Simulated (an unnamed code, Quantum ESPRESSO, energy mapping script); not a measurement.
**Spin model of CuF2 monolayer from collinear orders**

Aim: the exchange couplings of CuF2 monolayer from the energies of a few collinear orders, and the ordering temperature that they give.

Calculated with Quantum ESPRESSO 7.5; PBE with U = 7.92 eV on Cu d, ortho-atomic projectors, D3(BJ) dispersion; plane waves, U on orthogonalised atomic orbitals unless named otherwise, collinear spin, no spin–orbit coupling.

**1. The starting structure**

The cell holds 3 atoms: 1 Cu and 2 F. Its edges and angles: a = 3.733 Å, b = 3.733 Å, c = 15.000 Å, α = 90.0°, β = 90.0°, γ = 90.0°. It derives from CuF2. one layer cut from the bulk crystal, unrelaxed, 15 A of vacuum. Vacuum lies along c.

The cell comes from a database of computed structures, and need not be the one that the compound takes in experiment.

A Hubbard U penalises fractional filling of the shell. It raises the cost of virtual hops to the neighbours, so couplings that rest on such hops usually weaken. These runs use Quantum ESPRESSO. Settings are also changed on purpose: D3(BJ) dispersion.

**2. Run 1 (parallel; cell A, 6 atoms)**

The parallel order is the zero of energy for this cell and mesh.

The potential files are GBRV's for PBE; pw.x takes the functional from them.

File pw.in:

```
&control
  calculation = 'scf'
  prefix = 'pw'
  outdir = './tmp/'
  pseudo_dir = './pseudo/'
  verbosity = 'low'
/
&system
  ibrav = 0
  nat = 6
  ntyp = 2
  ecutwfc = 45
  ecutrho = 360
  nbnd = 47
  occupations = 'smearing'
  smearing = 'fd'
  degauss = 0.00367493
  nspin = 2
  starting_magnetization(1) = 0.0526
  vdw_corr = 'dft-d3'
  dftd3_version = 4
/
&electrons
  conv_thr = 1.5e-08
  electron_maxstep = 120
  mixing_beta = 0.3
  mixing_mode = 'plain'
/
ATOMIC_SPECIES
  Cu 63.5460 Cu.upf
  F 18.9984 F.upf
CELL_PARAMETERS angstrom
  3.73279800 0.00000000 0.00000000
  0.00000000 7.46559600 0.00000000
  0.00000000 0.00000000 15.00000000
ATOMIC_POSITIONS crystal
  Cu 0.00000000 0.00000000 0.50000000
  Cu 0.00000000 0.50000000 0.50000000
  F 0.50000000 0.00000000 0.50000000
  F 0.50000000 0.50000000 0.50000000
  F 0.00000000 0.25000000 0.50000000
  F 0.00000000 0.75000000 0.50000000
K_POINTS automatic
  7 4 1 0 0 0
HUBBARD {ortho-atomic}
U Cu-3d 7.92
```

Run with:

```console
> OMP_NUM_THREADS=1 mpirun -n 8 pw.x -nk 4 -in pw.in > pw.out
```

The program printed:

```text
Program PWSCF v.7.5 starts
[...]
unit-cell volume          =    2820.8944 (a.u.)^3
     number of atoms/cell      =            6
[...]
number of electrons       =        66.00
     number of Kohn-Sham states=           47
     kinetic-energy cutoff     =      45.0000  Ry
     charge density cutoff     =     360.0000  Ry
     scf convergence threshold =      1.5E-08
[...]
Exchange-correlation=  SLA  PW   PBX  PBC
[...]
Hubbard projectors: ortho-atomic
     Hubbard parameters of DFT+U (Dudarev formulation) in eV:
[...]
atomic species   magnetization
[...]
8 Sym. Ops., with inversion, found
[...]
number of k points=    12  Fermi-Dirac smearing, width (Ry)=  0.0037
[...]
Number of occupied Hubbard levels =   16.0000
     Atomic wfc used for Hubbard projectors are orthogonalized
[...]
iteration #  1     ecut=    45.00 Ry     beta= 0.30
[...]
Number of occupied Hubbard levels =   17.9285
[...]
total energy              =   -1001.62518446 Ry
     estimated scf accuracy    <       0.74910745 Ry
     total magnetization       =     2.00 Bohr mag/cell
     absolute magnetization    =     2.29 Bohr mag/cell
     iteration #  2     ecut=    45.00 Ry     beta= 0.30
[...]
total energy              =   -1001.83780769 Ry
     estimated scf accuracy    <       0.08125471 Ry
     total magnetization       =     2.00 Bohr mag/cell
     absolute magnetization    =     2.08 Bohr mag/cell
     iteration #  3     ecut=    45.00 Ry     beta= 0.30
[...]
total energy              =   -1001.84798940 Ry
     estimated scf accuracy    <       0.04106622 Ry
     total magnetization       =     2.00 Bohr mag/cell
     absolute magnetization    =     2.08 Bohr mag/cell
     iteration #  4     ecut=    45.00 Ry     beta= 0.30
[...]
total energy              =   -1001.85116227 Ry
     estimated scf accuracy    <       0.01005285 Ry
     total magnetization       =     2.00 Bohr mag/cell
     absolute magnetization    =     2.10 Bohr mag/cell
     iteration #  5     ecut=    45.00 Ry     beta= 0.30
[...]
total energy              =   -1001.85147447 Ry
     estimated scf accuracy    <       0.00178372 Ry
     total magnetization       =     2.00 Bohr mag/cell
     absolute magnetization    =     2.10 Bohr mag/cell
     iteration #  6     ecut=    45.00 Ry     beta= 0.30
[...]
total energy              =   -1001.85194424 Ry
     estimated scf accuracy    <       0.00013739 Ry
     total magnetization       =     2.00 Bohr mag/cell
     absolute magnetization    =     2.10 Bohr mag/cell
     iteration #  7     ecut=    45.00 Ry     beta= 0.30
[...]
total energy              =   -1001.85198553 Ry
     estimated scf accuracy    <       0.00002383 Ry
     total magnetization       =     2.00 Bohr mag/cell
     absolute magnetization    =     2.10 Bohr mag/cell
     iteration #  8     ecut=    45.00 Ry     beta= 0.30
[...]
total energy              =   -1001.85199114 Ry
     estimated scf accuracy    <       0.00000545 Ry
     total magnetization       =     2.00 Bohr mag/cell
     absolute magnetization    =     2.10 Bohr mag/cell
     iteration #  9     ecut=    45.00 Ry     beta= 0.30
[...]
total energy              =   -1001.85199199 Ry
     estimated scf accuracy    <       0.00001968 Ry
     total magnetization       =     2.00 Bohr mag/cell
     absolute magnetization    =     2.10 Bohr mag/cell
     iteration # 10     ecut=    45.00 Ry     beta= 0.30
[...]
total energy              =   -1001.85199587 Ry
     estimated scf accuracy    <       0.00000004 Ry
     total magnetization       =     2.00 Bohr mag/cell
     absolute magnetization    =     2.10 Bohr mag/cell
     iteration # 11     ecut=    45.00 Ry     beta= 0.30
[...]
total energy              =   -1001.85199605 Ry
     estimated scf accuracy    <       0.00000008 Ry
     total magnetization       =     2.00 Bohr mag/cell
     absolute magnetization    =     2.10 Bohr mag/cell
     iteration # 12     ecut=    45.00 Ry     beta= 0.30
[...]
Magnetic moment per site  (integrated on atomic sphere of radius R)
     atom   1 (R=0.206)  charge= 16.1422  magn=  0.8493
     atom   2 (R=0.206)  charge= 16.1422  magn=  0.8493
     atom   3 (R=0.206)  charge=  6.2648  magn=  0.0627
     atom   4 (R=0.206)  charge=  6.2648  magn=  0.0627
     atom   5 (R=0.206)  charge=  6.2648  magn=  0.0627
     atom   6 (R=0.206)  charge=  6.2648  magn=  0.0627
     End of self-consistent calculation
     =================== HUBBARD OCCUPATIONS ===================
     ------------------------ ATOM    1 ------------------------
     Tr[ns(  1)] (up, down, total) =   4.96430  4.11221  9.07651
     Atomic magnetic moment for atom   1 =   0.85209
     SPIN  1
     eigenvalues:
[...]
------ SPIN UP ------------
          k = 0.0000 0.0000 0.0000 ( 14385 PWs)   bands (ev):
  -117.1404-117.1403 -74.9864 -74.9859 -74.9858 -74.9857 -73.5347 -73.5347
   -26.5807 -26.2794 -26.0194 -25.9891 -13.0809 -11.3590 -11.0496 -10.8942
   -10.8857 -10.4664 -10.4663 -10.4603 -10.1085  -9.9815  -9.1147  -9.1147
    -8.8003  -7.7453  -7.1629  -7.1352  -7.0105  -6.6008  -6.3992  -6.3498
    -6.3498  -6.2186  -0.4525   1.2987   1.6391   2.2923   2.8507   3.2186
     3.3702   3.6271   4.1829   4.3426   4.6101   5.3676   6.0944
          k = 0.0000 0.1250 0.0000 ( 14414 PWs)   bands (ev):
  -117.1404-117.1403 -74.9863 -74.9859 -74.9858 -74.9858 -73.5347 -73.5347
   -26.5408 -26.3306 -26.0088 -25.9899 -12.8497 -11.3825 -11.3192 -11.1017
   -10.8327 -10.5384 -10.4655 -10.4613 -10.1079 -10.0693  -9.0613  -8.8402
    -8.6163  -7.6426  -7.4186  -7.2306  -6.8171  -6.5804  -6.4404  -6.4221
    -6.3315  -6.2387  -0.1766   1.4333   1.5599   1.8148   2.4144   3.1792
     3.3513   3.5554   4.2448   4.4399   5.3648   5.3804   6.0372
          k = 0.0000-0.2500 0.0000 ( 14430 PWs)   bands (ev):
  -117.1404-117.1403 -74.9861 -74.9861 -74.9859 -74.9858 -73.5347 -73.5347
   -26.4405 -26.4405 -25.9953 -25.9953 -12.2166 -12.2166 -11.2163 -11.2163
   -10.6949 -10.6948 -10.4634 -10.4633 -10.1020 -10.1020  -8.9442  -8.9442
[...]
3.7369   3.7369   4.0787   4.0787   6.1569   6.1571   6.2477
          k = 0.1429 0.0000 0.0000 ( 14379 PWs)   bands (ev):
  -117.1404-117.1403 -74.9864 -74.9860 -74.9859 -74.9857 -73.5347 -73.5346
[...]
3.6113   3.8324   4.3862   4.5629   4.8225   5.5300   6.3126
          k = 0.1429 0.1250 0.0000 ( 14403 PWs)   bands (ev):
  -117.1404-117.1403 -74.9863 -74.9860 -74.9859 -74.9858 -73.5347 -73.5347
[...]
3.5215   3.7932   4.3848   4.6541   5.5534   5.5906   6.2507
          k = 0.1429-0.2500 0.0000 ( 14408 PWs)   bands (ev):
  -117.1403-117.1403 -74.9861 -74.9861 -74.9860 -74.9859 -73.5347 -73.5347
[...]
3.8966   3.8966   4.3083   4.3083   6.2945   6.3528   6.3531
          k = 0.2857 0.0000 0.0000 ( 14387 PWs)   bands (ev):
  -117.1403-117.1403 -74.9864 -74.9863 -74.9862 -74.9857 -73.5347 -73.5346
[...]
4.2641   4.4395   4.9950   5.2206   5.4562   5.8821   6.0033
          k = 0.2857 0.1250 0.0000 ( 14389 PWs)   bands (ev):
  -117.1403-117.1403 -74.9863 -74.9863 -74.9862 -74.9858 -73.5347 -73.5346
[...]
4.0626   4.4383   4.7912   5.2773   6.0394   6.0924   6.1059
          k = 0.2857-0.2500 0.0000 ( 14406 PWs)   bands (ev):
  -117.1403-117.1403 -74.9863 -74.9862 -74.9861 -74.9861 -73.5347 -73.5346
[...]
4.3409   4.3409   4.9363   4.9363   6.2164   6.2164   6.4857
          k = 0.4286 0.0000 0.0000 ( 14343 PWs)   bands (ev):
  -117.1403-117.1403 -74.9865 -74.9864 -74.9864 -74.9857 -73.5347 -73.5346
[...]
4.2870   5.2040   5.2371   5.3830   5.8117   5.9990   6.0052
          k = 0.4286 0.1250 0.0000 ( 14347 PWs)   bands (ev):
[...]
k = 0.4286-0.2500 0.0000 ( 14326 PWs)   bands (ev):
[...]
------ SPIN DOWN ----------
          k = 0.0000 0.0000 0.0000 ( 14385 PWs)   bands (ev):
[...]
k = 0.0000 0.1250 0.0000 ( 14414 PWs)   bands (ev):
[...]
k = 0.0000-0.2500 0.0000 ( 14430 PWs)   bands (ev):
[...]
k = 0.1429 0.0000 0.0000 ( 14379 PWs)   bands (ev):
[...]
k = 0.1429 0.1250 0.0000 ( 14403 PWs)   bands (ev):
[...]
k = 0.1429-0.2500 0.0000 ( 14408 PWs)   bands (ev):
[...]
k = 0.2857 0.0000 0.0000 ( 14387 PWs)   bands (ev):
[...]
k = 0.2857 0.1250 0.0000 ( 14389 PWs)   bands (ev):
  -115.8297-115.8296 -73.3835 -73.3834 -73.3833 -73.3830 -72.9734 -72.9733
[...]
3.9802   4.4300   4.7192   5.2827   6.0249   6.0420   6.0481
          k = 0.2857-0.2500 0.0000 ( 14406 PWs)   bands (ev):
  -115.8297-115.8297 -73.3834 -73.3834 -73.3832 -73.3832 -72.9734 -72.9733
[...]
4.2646   4.2646   4.9259   4.9259   6.1694   6.1694   6.4697
          k = 0.4286 0.0000 0.0000 ( 14343 PWs)   bands (ev):
  -115.8297-115.8296 -73.3836 -73.3836 -73.3836 -73.3828 -72.9734 -72.9733
[...]
4.2325   5.1312   5.1589   5.3579   5.7688   5.9348   5.9978
          k = 0.4286 0.1250 0.0000 ( 14347 PWs)   bands (ev):
  -115.8297-115.8296 -73.3836 -73.3836 -73.3835 -73.3829 -72.9734 -72.9733
[...]
-1.3832  -0.2087   2.3182   2.7271   3.1333   3.5259   3.6822   4.2878
     4.3448   4.9961   5.2974   5.3096   5.3259   5.5130   5.9277
          k = 0.4286-0.2500 0.0000 ( 14326 PWs)   bands (ev):
  -115.8296-115.8296 -73.3836 -73.3836 -73.3832 -73.3832 -72.9734 -72.9733
   -25.9999 -25.9999 -25.8485 -25.8485 -11.1251 -11.1251 -10.8747 -10.8747
   -10.1893 -10.1893  -9.9687  -9.9687  -8.8256  -8.8256  -8.2770  -8.2770
    -6.7482  -6.7482  -6.6290  -6.6290  -6.2040  -6.2040  -5.8562  -5.8562
    -0.7504  -0.7503   2.7583   2.7583   2.9263   2.9263   4.1784   4.1784
     4.7134   4.7134   4.7552   4.7553   5.7621   5.7621   5.7937
     the Fermi energy is    -3.4809 ev
!    total energy              =   -1001.85199620 Ry
     estimated scf accuracy    <          6.2E-09 Ry
     smearing contrib. (-TS)   =      -0.00000000 Ry
     internal energy E=F+TS    =   -1001.85199620 Ry
     The total energy is F=E-TS. E is the sum of the following terms:
     one-electron contribution =   -2935.61930155 Ry
     hartree contribution      =    1474.13209944 Ry
     xc contribution           =    -114.98511906 Ry
     ewald contribution        =     574.52304787 Ry
     DFT-D3 Dispersion         =      -0.02275920 Ry
     Hubbard energy            =       0.12003629 Ry
     total magnetization       =     2.00 Bohr mag/cell
     absolute magnetization    =     2.10 Bohr mag/cell
     convergence has been achieved in  12 iterations
=------------------------------------------------------------------------------=
   JOB DONE.
=------------------------------------------------------------------------------=
```

Run time: 45 s. Hardware: 8 MPI ranks of Arm Neoverse V2, shared host; peak memory 2.1 GiB; 6 min of CPU time.

Spin moment in the sphere by atom:

```csv
atom,spin moment in the sphere (μB)
Cu1,0.849
Cu2,0.849
F3,0.063
F4,0.063
F5,0.063
F6,0.063
```

The run ends ferromagnetic.

**3. Run 2 (compensated +−; cell A, 6 atoms)**

This order reverses 2 of the 4 neighbours at 3.73 Å, 4 of the 4 neighbours at 5.28 Å and 0 of the 4 neighbours at 7.47 Å, counted for an average magnetic atom.

pw.in: that of step 2 with these lines changed.

```diff
@@ -10,6 +10,6 @@
   nat = 6
-  ntyp = 2
+  ntyp = 3
   ecutwfc = 45
   ecutrho = 360
-  nbnd = 47
+  nbnd = 46
   occupations = 'smearing'
@@ -19,2 +19,3 @@
   starting_magnetization(1) = 0.0526
+  starting_magnetization(2) = -0.0526
   vdw_corr = 'dft-d3'
@@ -29,3 +30,4 @@
 ATOMIC_SPECIES
-  Cu 63.5460 Cu.upf
+  Cu1 63.5460 Cu.upf
+  Cu2 63.5460 Cu.upf
   F 18.9984 F.upf
@@ -36,4 +38,4 @@
 ATOMIC_POSITIONS crystal
-  Cu 0.00000000 0.00000000 0.50000000
-  Cu 0.00000000 0.50000000 0.50000000
+  Cu1 0.00000000 0.00000000 0.50000000
+  Cu2 0.00000000 0.50000000 0.50000000
   F 0.50000000 0.00000000 0.50000000
@@ -45,2 +47,3 @@
 HUBBARD {ortho-atomic}
-U Cu-3d 7.92
+U Cu1-3d 7.92
+U Cu2-3d 7.92
```

The program printed:

```text
[banner, memory and clock lines left out]
Program PWSCF v.7.5 starts
[...]
unit-cell volume          =    2820.8944 (a.u.)^3
     number of atoms/cell      =            6
[...]
number of electrons       =        66.00
     number of Kohn-Sham states=           46
     kinetic-energy cutoff     =      45.0000  Ry
     charge density cutoff     =     360.0000  Ry
     scf convergence threshold =      1.5E-08
[...]
Exchange-correlation=  SLA  PW   PBX  PBC
[...]
Hubbard projectors: ortho-atomic
     Hubbard parameters of DFT+U (Dudarev formulation) in eV:
[...]
atomic species   magnetization
[...]
8 Sym. Ops., with inversion, found
[...]
number of k points=    12  Fermi-Dirac smearing, width (Ry)=  0.0037
[...]
Number of occupied Hubbard levels =   16.0000
     Atomic wfc used for Hubbard projectors are orthogonalized
[...]
iteration #  1     ecut=    45.00 Ry     beta= 0.30
[...]
Number of occupied Hubbard levels =   17.9619
[...]
total energy              =   -1001.67854686 Ry
     estimated scf accuracy    <       0.73256963 Ry
     total magnetization       =    -0.00 Bohr mag/cell
     absolute magnetization    =     2.14 Bohr mag/cell
     iteration #  2     ecut=    45.00 Ry     beta= 0.30
[...]
total energy              =   -1001.84694537 Ry
     estimated scf accuracy    <       0.07492741 Ry
     total magnetization       =    -0.00 Bohr mag/cell
     absolute magnetization    =     1.95 Bohr mag/cell
     iteration #  3     ecut=    45.00 Ry     beta= 0.30
[...]
total energy              =   -1001.85434658 Ry
     estimated scf accuracy    <       0.03736623 Ry
     total magnetization       =     0.00 Bohr mag/cell
     absolute magnetization    =     1.95 Bohr mag/cell
[...]
total energy              =   -1001.85789911 Ry
[...]
iteration # 14     ecut=    45.00 Ry     beta= 0.30
[...]
total energy              =   -1001.85789917 Ry
     estimated scf accuracy    <       0.00000010 Ry
     total magnetization       =    -0.00 Bohr mag/cell
     absolute magnetization    =     2.01 Bohr mag/cell
     iteration # 15     ecut=    45.00 Ry     beta= 0.30
[...]
Magnetic moment per site  (integrated on atomic sphere of radius R)
     atom   1 (R=0.206)  charge= 16.1477  magn=  0.8288
     atom   2 (R=0.206)  charge= 16.1477  magn= -0.8288
[...]
eigenvalues:
[...]
eigenvectors (columns):
[...]
occupation matrix ns (before diag.):
[...]
SPIN  2
     eigenvalues:
[...]
eigenvectors (columns):
[...]
occupation matrix ns (before diag.):
[...]
-0.000  0.000  0.000  0.994 -0.000
       0.000  0.000  0.000 -0.000  0.996
     Number of occupied Hubbard levels =   18.1768
 ------ SPIN UP ------------
          k = 0.0000 0.0000 0.0000 ( 14385 PWs)   bands (ev):
  -117.0502-115.7670 -74.9053 -74.8733 -73.4633 -73.3277 -73.3154 -72.9129
   -26.5426 -26.2126 -25.9792 -25.7892 -12.3123 -11.1625 -10.6834 -10.3831
   -10.3220 -10.0413  -9.8406  -9.6160  -9.3232  -9.0549  -9.0291  -8.6709
    -7.8420  -7.7327  -7.1482  -6.9975  -6.5855  -6.3225  -6.3205  -6.3038
[...]
3.3486   3.5943   4.1402   4.2950   4.5601   5.3185
          k = 0.0000 0.1250 0.0000 ( 14414 PWs)   bands (ev):
  -117.0502-115.7670 -74.9053 -74.8733 -73.4633 -73.3277 -73.3154 -72.9129
[...]
3.3078   3.5351   4.2054   4.4447   5.3276   5.3472
          k = 0.0000-0.2500 0.0000 ( 14430 PWs)   bands (ev):
  -117.0502-115.7670 -74.9054 -74.8733 -73.4633 -73.3277 -73.3154 -72.9129
[...]
3.6932   3.6947   4.0460   4.0869   6.1408   6.1635
          k = 0.1429 0.0000 0.0000 ( 14379 PWs)   bands (ev):
[...]
k = 0.1429-0.2500 0.0000 ( 14408 PWs)   bands (ev):
[...]
k = 0.2857-0.2500 0.0000 ( 14406 PWs)   bands (ev):
[...]
------ SPIN DOWN ----------
[...]
k = 0.2857-0.2500 0.0000 ( 14406 PWs)   bands (ev):
[...]
k = 0.4286 0.0000 0.0000 ( 14343 PWs)   bands (ev):
[...]
k = 0.4286 0.1250 0.0000 ( 14347 PWs)   bands (ev):
  -117.0501-115.7669 -74.9053 -74.8739 -73.4633 -73.3277 -73.3161 -72.9129
[...]
4.3719   5.0216   5.3284   5.3413   5.3535   5.5235
          k = 0.4286-0.2500 0.0000 ( 14326 PWs)   bands (ev):
  -117.0501-115.7669 -74.9053 -74.8739 -73.4633 -73.3277 -73.3161 -72.9129
[...]
-6.9556  -6.7759  -6.7534  -6.6818  -6.3923  -6.2152  -5.9546  -5.9488
    -5.5247  -0.8250   2.6513   2.7557   2.9292   2.9429   4.1939   4.2152
     4.7409   4.7415   4.7581   4.7731   5.7914   5.7964
     the Fermi energy is    -3.8341 ev
!    total energy              =   -1001.85789925 Ry
     estimated scf accuracy    <       0.00000001 Ry
     smearing contrib. (-TS)   =      -0.00000000 Ry
     internal energy E=F+TS    =   -1001.85789925 Ry
     The total energy is F=E-TS. E is the sum of the following terms:
     one-electron contribution =   -2935.77546371 Ry
     hartree contribution      =    1474.27284911 Ry
     xc contribution           =    -114.98361830 Ry
     ewald contribution        =     574.52304787 Ry
     DFT-D3 Dispersion         =      -0.02275920 Ry
     Hubbard energy            =       0.12804498 Ry
     total magnetization       =    -0.00 Bohr mag/cell
     absolute magnetization    =     2.01 Bohr mag/cell
     convergence has been achieved in  15 iterations
```

Elapsed: 60 s, on 8 MPI ranks; peak memory 2.6 GiB; 7.9 min of CPU time.

Spin moment in the sphere by atom:

```
atom  spin moment in the sphere (μB)
 Cu1                           0.829
 Cu2                          -0.829
  F3                           0.058
  F4                          -0.058
  F5                           0.000
  F6                           0.000
```

The run ends antiferromagnetic, 40.16 meV a magnetic atom below the parallel order of its cell.

**4. Run 3 (parallel; cell B, 6 atoms)**

A new cell needs its own zero of energy.

This run holds the same structure in another cell (a 3.733 → 5.279 Å, γ 90.0 → 45.0°).

File pw.in:

```
&control
  calculation = 'scf'
  prefix = 'pw'
  outdir = './tmp/'
  pseudo_dir = './pseudo/'
  verbosity = 'low'
/
&system
  ibrav = 0
  nat = 6
  ntyp = 2
  ecutwfc = 45
  ecutrho = 360
  nbnd = 47
  occupations = 'smearing'
  smearing = 'fd'
  degauss = 0.00367493
  nspin = 2
  starting_magnetization(1) = 0.0526
  vdw_corr = 'dft-d3'
  dftd3_version = 4
/
&electrons
  conv_thr = 1.5e-08
  electron_maxstep = 120
  mixing_beta = 0.3
  mixing_mode = 'plain'
/
ATOMIC_SPECIES
  Cu 63.5460 Cu.upf
  F 18.9984 F.upf
CELL_PARAMETERS angstrom
  3.73279800 3.73279800 0.00000000
  0.00000000 7.46559600 0.00000000
  0.00000000 0.00000000 15.00000000
ATOMIC_POSITIONS crystal
  Cu 0.00000000 0.00000000 0.50000000
  Cu 0.00000000 0.50000000 0.50000000
  F 0.50000000 0.75000000 0.50000000
  F 0.50000000 0.25000000 0.50000000
  F 0.00000000 0.25000000 0.50000000
  F 0.00000000 0.75000000 0.50000000
K_POINTS automatic
  7 7 1 0 0 0
HUBBARD {ortho-atomic}
U Cu-3d 7.92
```

Run with:

```console
> OMP_NUM_THREADS=1 mpirun -n 8 pw.x -nk 8 -in pw.in > pw.out
```

The program printed:

```text
[banner, memory and clock lines left out]
Program PWSCF v.7.5 starts
[...]
unit-cell volume          =    2820.8944 (a.u.)^3
     number of atoms/cell      =            6
[...]
number of electrons       =        66.00
     number of Kohn-Sham states=           47
     kinetic-energy cutoff     =      45.0000  Ry
     charge density cutoff     =     360.0000  Ry
[...]
one-electron contribution =   -2935.62190148 Ry
     hartree contribution      =    1474.13494797 Ry
     xc contribution           =    -114.98536673 Ry
     ewald contribution        =     574.52304787 Ry
     DFT-D3 Dispersion         =      -0.02275920 Ry
     Hubbard energy            =       0.12003101 Ry
     total magnetization       =     2.00 Bohr mag/cell
     absolute magnetization    =     2.10 Bohr mag/cell
     convergence has been achieved in  12 iterations
[key lines of the parts left out:]
!    total energy              =   -1001.85200056 Ry
the Fermi energy is    -3.6229 ev
```

Wall time 67 s (8 MPI ranks); peak memory 4.1 GiB.

The run ends ferromagnetic. For each magnetic atom its energy differs from the parallel run of the first cell by -0.03 meV, an error that one common reference would have brought in.

[end of part 1 of 2]

[Logs and program files are shortened in this print: banners, set-up blocks, solver, clock and traceback lines can be left out without a mark of their own.]

[Logs are printed without paths, hosts, clocks, repeated set-up lines and the standing remarks that a program may print on its own settings, such as how far it seeks lower states.]

[Hosts, paths, dates, database ids (printed as entryN), source tags and the programs' standing remarks are cut or masked in the printed files.]

[Where a cell is said to come from a database of computed structures, the database is the Materials Project.]
